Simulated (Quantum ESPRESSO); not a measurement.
**Collinear magnetic orders of MnS2 (Hauerite) with Quantum ESPRESSO**

Wanted: the moments of MnS2 (Hauerite) and the energy of each order that was tried.

Method: PBEsol; plane waves with GBRV 1.5 PBEsol potentials, no spin-orbit coupling, in Quantum ESPRESSO 7.5.

## Step 1: Set-up

Symmetry: Pa-3, No. 205, cubic system. Conventional cell: a = 6.097 Å, b = 6.097 Å, c = 6.097 Å, α = 90.00°, β = 90.00°, γ = 90.00°. Nearest to Mn lie 6 S at 2.59 Å. Nearest to S lie 1 S at 2.09 Å and 3 Mn at 2.59 Å. Farther neighbours and most contacts between anions are not listed.

The cell comes from the Crystallography Open Database.

## Step 2: Start 1: ferro ++++

The signs are those of the starting moments on the seeded atoms, the atoms that are given a moment.

File pw.in:

```
&CONTROL
  calculation = 'scf'
  prefix = 'pwscf'
  outdir = './tmp'
  pseudo_dir = './pseudo'
  disk_io = 'nowf'
/
&SYSTEM
  ibrav = 0
  nat = 12
  ntyp = 2
  ecutwfc = 40
  ecutrho = 280
  nbnd = 79
  occupations = 'smearing'
  smearing = 'fd'
  degauss = 0.00367493
  nspin = 2
  starting_magnetization(1) = 0.3
  starting_magnetization(2) = 0
/
&ELECTRONS
  conv_thr = 2.4d-08
  electron_maxstep = 150
  mixing_beta = 0.3
/
ATOMIC_SPECIES
Mn     54.9380 mn_pbesol_v1.5.uspp.F.UPF
S      32.0600 s_pbesol_v1.4.uspp.F.UPF
CELL_PARAMETERS angstrom
   6.0970000000    0.0000000000    0.0000000000
   0.0000000000    6.0970000000    0.0000000000
   0.0000000000    0.0000000000    6.0970000000
ATOMIC_POSITIONS crystal
Mn      0.0000000000    0.0000000000    0.0000000000
Mn      0.5000000000    0.0000000000    0.5000000000
Mn      0.5000000000    0.5000000000    0.0000000000
Mn      0.0000000000    0.5000000000    0.5000000000
S       0.4012000000    0.4012000000    0.4012000000
S       0.0988000000    0.5988000000    0.9012000000
S       0.9012000000    0.0988000000    0.5988000000
S       0.5988000000    0.9012000000    0.0988000000
S       0.5988000000    0.5988000000    0.5988000000
S       0.9012000000    0.4012000000    0.0988000000
S       0.0988000000    0.9012000000    0.4012000000
S       0.4012000000    0.0988000000    0.9012000000
K_POINTS automatic
4 4 4 0 0 0
```

Started as:

```sh
OMP_NUM_THREADS=1 mpirun -n 4 pw.x -nk 4 -in pw.in > pw.out
```

Log:

```text
Program PWSCF v.7.5 starts

     Message from routine setup:
     using ibrav=0 with symmetry is DISCOURAGED, use correct ibrav instead

     K-points division:     npool     =       4
     Subspace diagonalization in iterative solution of the eigenvalue problem:

     G-vector sticks info
     --------------------
     sticks:   dense  smooth     PW     G-vecs:    dense   smooth      PW
     Sum        2965    1693    489               121265    52299    8217

     Using Slab Decomposition

     bravais-lattice index     =            0
     lattice parameter (alat)  =      11.5217  a.u.
     unit-cell volume          =    1529.4849 (a.u.)^3
     number of atoms/cell      =           12
     number of atomic types    =            2
     number of electrons       =       108.00
     number of Kohn-Sham states=           79
     kinetic-energy cutoff     =      40.0000  Ry
     charge density cutoff     =     280.0000  Ry
     scf convergence threshold =      2.4E-08
     mixing beta               =       0.3000
     number of iterations used =            8  plain     mixing
     Exchange-correlation= SLA  PW   PSX  PSC
                           (   1   4  10   8   0   0   0)

     celldm(1)=  11.521660  celldm(2)=   0.000000  celldm(3)=   0.000000
     celldm(4)=   0.000000  celldm(5)=   0.000000  celldm(6)=   0.000000

     crystal axes: (cart. coord. in units of alat)
               a(1) = (   1.000000   0.000000   0.000000 )
               a(2) = (   0.000000   1.000000   0.000000 )
               a(3) = (   0.000000   0.000000   1.000000 )

     reciprocal axes: (cart. coord. in units 2 pi/alat)
               b(1) = (  1.000000  0.000000  0.000000 )
               b(2) = (  0.000000  1.000000  0.000000 )
               b(3) = (  0.000000  0.000000  1.000000 )

     PseudoPot. # 1 for Mn read from file:
     mn_pbesol_v1.5.uspp.F.UPF
     Pseudo is Ultrasoft + core correction, Zval = 15.0
     Generated by new atomic code, or converted to UPF format
     Using radial grid of  859 points,  6 beta functions with:
                l(1) =   0
                l(2) =   0
                l(3) =   1
                l(4) =   1
                l(5) =   2
                l(6) =   2
     Q(r) pseudized with  8 coefficients,  rinner =    0.950   0.950   0.950
                                                       0.950   0.950

     PseudoPot. # 2 for S  read from file:
     s_pbesol_v1.4.uspp.F.UPF
     Pseudo is Ultrasoft + core correction, Zval =  6.0
     Generated by new atomic code, or converted to UPF format
     Using radial grid of  907 points,  6 beta functions with:
                l(1) =   0
                l(2) =   0
                l(3) =   1
                l(4) =   1
                l(5) =   2
                l(6) =   2
     Q(r) pseudized with  8 coefficients,  rinner =    1.300   1.300   1.300
                                                       1.300   1.300

     atomic species   valence    mass     pseudopotential
     Mn               15.00    54.93800     Mn( 1.00)
     S                 6.00    32.06000     S ( 1.00)

     Starting magnetic structure
     atomic species   magnetization
     Mn              0.300
     S               0.000

     24 Sym. Ops., with inversion, found (18 have fractional translation)

   Cartesian axes

     site n.     atom                  positions (alat units)
         1        Mn     tau(   1) = (   0.0000000   0.0000000   0.0000000  )
         2        Mn     tau(   2) = (   0.5000000   0.0000000   0.5000000  )
         3        Mn     tau(   3) = (   0.5000000   0.5000000   0.0000000  )
         4        Mn     tau(   4) = (   0.0000000   0.5000000   0.5000000  )
         5        S      tau(   5) = (   0.4012000   0.4012000   0.4012000  )
         6        S      tau(   6) = (   0.0988000   0.5988000   0.9012000  )
         7        S      tau(   7) = (   0.9012000   0.0988000   0.5988000  )
         8        S      tau(   8) = (   0.5988000   0.9012000   0.0988000  )
         9        S      tau(   9) = (   0.5988000   0.5988000   0.5988000  )
        10        S      tau(  10) = (   0.9012000   0.4012000   0.0988000  )
        11        S      tau(  11) = (   0.0988000   0.9012000   0.4012000  )
        12        S      tau(  12) = (   0.4012000   0.0988000   0.9012000  )

     number of k points=    11  Fermi-Dirac smearing, width (Ry)=  0.0037
                       cart. coord. in units 2pi/alat
        k(    1) = (   0.0000000   0.0000000   0.0000000), wk =   0.0156250
        k(    2) = (   0.0000000   0.0000000   0.2500000), wk =   0.0937500
        k(    3) = (   0.0000000   0.0000000  -0.5000000), wk =   0.0468750
        k(    4) = (   0.0000000   0.2500000   0.2500000), wk =   0.1875000
        k(    5) = (   0.0000000   0.2500000  -0.5000000), wk =   0.0937500
        [... 6 further k-points ...]

     Dense  grid:   121265 G-vectors     FFT dimensions: (  64,  64,  64)

     Smooth grid:    52299 G-vectors     FFT dimensions: (  48,  48,  48)

     Check: negative core charge=   -0.000027
     Generating pointlists ...
     new r_m :   0.1752 (alat units)  2.0191 (a.u.) for type    1
     new r_m :   0.1412 (alat units)  1.6266 (a.u.) for type    2

     Initial potential from superposition of free atoms

     starting charge     105.9994, renormalised to     108.0000
     Starting wfcs are   84 randomized atomic wfcs

     Self-consistent Calculation

     iteration #  1     ecut=    40.00 Ry     beta= 0.30
     Davidson diagonalization with overlap
     ethr =  1.00E-02,  avg # of iterations =  5.0

     total energy              =   -1036.05889435 Ry
     estimated scf accuracy    <       1.86254434 Ry

     total magnetization       =    16.63 Bohr mag/cell
     absolute magnetization    =    17.29 Bohr mag/cell

     iteration #  2     ecut=    40.00 Ry     beta= 0.30
     Davidson diagonalization with overlap
     ethr =  1.72E-03,  avg # of iterations =  2.3

     total energy              =   -1036.52094590 Ry
     estimated scf accuracy    <       0.62961616 Ry

     total magnetization       =    17.19 Bohr mag/cell
     absolute magnetization    =    17.19 Bohr mag/cell

     iteration #  3     ecut=    40.00 Ry     beta= 0.30
     Davidson diagonalization with overlap
     ethr =  5.83E-04,  avg # of iterations =  1.3

     total energy              =   -1036.62200144 Ry
     estimated scf accuracy    <       0.06592700 Ry

     total magnetization       =    18.94 Bohr mag/cell
     absolute magnetization    =    18.94 Bohr mag/cell

     [... further iterations left out ...]

     iteration #  9     ecut=    40.00 Ry     beta= 0.30
     Davidson diagonalization with overlap
     ethr =  4.71E-09,  avg # of iterations =  4.1

     negative rho (up, down):  0.000E+00 2.067E-03

     total energy              =   -1036.63685762 Ry
     estimated scf accuracy    <       0.00000154 Ry

     total magnetization       =    19.30 Bohr mag/cell
     absolute magnetization    =    19.30 Bohr mag/cell

     iteration # 10     ecut=    40.00 Ry     beta= 0.30
     Davidson diagonalization with overlap
     ethr =  1.43E-09,  avg # of iterations =  2.1

     negative rho (up, down):  0.000E+00 2.070E-03

     total energy              =   -1036.63685812 Ry
     estimated scf accuracy    <       0.00000017 Ry

     total magnetization       =    19.30 Bohr mag/cell
     absolute magnetization    =    19.30 Bohr mag/cell

     iteration # 11     ecut=    40.00 Ry     beta= 0.30
     Davidson diagonalization with overlap
     ethr =  1.61E-10,  avg # of iterations =  3.7

     negative rho (up, down):  0.000E+00 2.069E-03

     total energy              =   -1036.63685824 Ry
     estimated scf accuracy    <       0.00000022 Ry

     total magnetization       =    19.30 Bohr mag/cell
     absolute magnetization    =    19.30 Bohr mag/cell

     iteration # 12     ecut=    40.00 Ry     beta= 0.30
     Davidson diagonalization with overlap
     ethr =  1.61E-10,  avg # of iterations =  2.2

     negative rho (up, down):  0.000E+00 2.069E-03

     Magnetic moment per site  (integrated on atomic sphere of radius R)
     atom   1 (R=0.175)  charge= 13.1797  magn=  4.2062
     atom   2 (R=0.175)  charge= 13.1797  magn=  4.2062
     atom   3 (R=0.175)  charge= 13.1797  magn=  4.2062
     atom   4 (R=0.175)  charge= 13.1797  magn=  4.2062
     atom   5 (R=0.141)  charge=  3.1338  magn=  0.0671
     atom   6 (R=0.141)  charge=  3.1338  magn=  0.0671
     atom   7 (R=0.141)  charge=  3.1338  magn=  0.0671
     atom   8 (R=0.141)  charge=  3.1338  magn=  0.0671
     atom   9 (R=0.141)  charge=  3.1338  magn=  0.0671
     atom  10 (R=0.141)  charge=  3.1338  magn=  0.0671
     atom  11 (R=0.141)  charge=  3.1338  magn=  0.0671
     atom  12 (R=0.141)  charge=  3.1338  magn=  0.0671

     End of self-consistent calculation

     [... lines left out ...]
     the Fermi energy is     8.9010 ev

!    total energy              =   -1036.63685831 Ry
     estimated scf accuracy    <          4.3E-09 Ry
     smearing contrib. (-TS)   =      -0.00417426 Ry
     internal energy E=F+TS    =   -1036.63268406 Ry

     The total energy is F=E-TS. E is the sum of the following terms:
     one-electron contribution =    -592.52920946 Ry
     hartree contribution      =     335.05059773 Ry
     xc contribution           =    -172.57688933 Ry
     ewald contribution        =    -606.57718300 Ry

     total magnetization       =    19.30 Bohr mag/cell
     absolute magnetization    =    19.30 Bohr mag/cell

     convergence has been achieved in  12 iterations

=------------------------------------------------------------------------------=
   JOB DONE.
=------------------------------------------------------------------------------=
```

Elapsed: 87 s, on 4 MPI ranks of Arm Neoverse V2, shared host; peak memory 1.1 GiB; 5.8 min of CPU time.

Spin moment in the atom's sphere by atom:

| atom | spin moment in the atom's sphere (μB) |
| --- | --- |
| Mn1 | 4.21 |
| Mn2 | 4.21 |
| Mn3 | 4.21 |
| Mn4 | 4.21 |
| S5 | 0.07 |
| S6 | 0.07 |
| S7 | 0.07 |
| S8 | 0.07 |
| S9 | 0.07 |
| S10 | 0.07 |
| S11 | 0.07 |
| S12 | 0.07 |

Numbers from this step:

```yaml
smearing_term_ts: 0.05679 eV
magnetization: 19.3 μB
absolute_magnetization: 19.3 μB
final_state: ferromagnetic
```

Spin density in the ac plane at fractional y = 0.000, with atoms of Mn within 0.2 Å of it.

Values in e/Å³, 9 rows by 16 columns, each cell a mean:
```
3.1 1.1 0.2 0.0 0.0 0.0 0.0 0.0 0.0 0.0 0.0 0.0 0.0 0.1 0.5 2.2
0.1 0.1 0.0 0.0 0.0 0.0 0.0 0.0 0.0 0.0 0.0 0.0 0.0 0.0 0.0 0.1
0.0 0.0 0.0 0.0 0.0 0.0 0.0 0.0 0.1 0.0 0.0 0.0 0.0 0.0 0.0 0.0
0.0 0.0 0.0 0.0 0.0 0.1 0.3 1.3 1.8 0.7 0.1 0.0 0.0 0.0 0.0 0.0
0.0 0.0 0.0 0.0 0.0 0.1 0.8 4.1 5.6 2.0 0.3 0.0 0.0 0.0 0.0 0.0
0.0 0.0 0.0 0.0 0.0 0.0 0.2 0.6 0.7 0.3 0.1 0.0 0.0 0.0 0.0 0.0
0.0 0.0 0.0 0.0 0.0 0.0 0.0 0.0 0.0 0.0 0.0 0.0 0.0 0.0 0.0 0.0
0.3 0.2 0.1 0.0 0.0 0.0 0.0 0.0 0.0 0.0 0.0 0.0 0.0 0.0 0.1 0.3
4.7 1.7 0.3 0.0 0.0 0.0 0.0 0.0 0.0 0.0 0.0 0.0 0.0 0.1 0.7 3.5
```
Columns run along a (6.1 Å), rows up along c (6.1 Å). Atoms in or near the plane, at fractional coordinates: Mn at (0.00, 0.00), Mn at (0.50, 0.50).

Valence density in the ac plane at fractional y = 0.000, with atoms of Mn within 0.2 Å of it. It is the smooth field of the valence electrons, not physical close to the nuclei.

Values in e/Å³, 9 rows by 16 columns, each cell a mean:
```
10  4  0  0  1  1  1  1  1  0  0  0  0  0  1  8
 0  0  0  0  0  1  1  1  0  0  0  0  0  0  0  0
 0  0  0  0  0  0  0  0  0  0  0  0  0  1  1  1
 1  0  0  0  0  0  1  5  6  2  0  0  1  1  1  1
 1  1  1  1  0  0  2 14 15  7  1  0  0  0  1  1
 1  1  1  1  0  0  0  2  2  1  0  0  0  0  0  0
 0  1  0  0  0  0  0  0  0  0  0  0  0  0  0  0
 1  1  0  0  0  0  0  0  1  1  1  1  0  0  0  1
13  6  1  0  0  0  1  1  1  1  1  1  0  0  2 12
```
Columns run along a (6.1 Å), rows up along c (6.1 Å). Atoms in or near the plane, at fractional coordinates: Mn at (0.00, 0.00), Mn at (0.50, 0.50).

(Continued in part 2 of 2.)

[Logs and program files are shortened in this print: banners, set-up blocks, solver, clock and traceback lines can be left out without a mark of their own.]

[Logs are printed without paths, hosts, clocks, repeated set-up lines and the standing remarks that a program may print on its own settings, such as how far it seeks lower states.]

[Hosts, paths, dates, database ids (printed as entryN), source tags and the programs' standing remarks are cut or masked in the printed files.]

[Where a cell is said to come from a database of computed structures, the database is the Materials Project.]
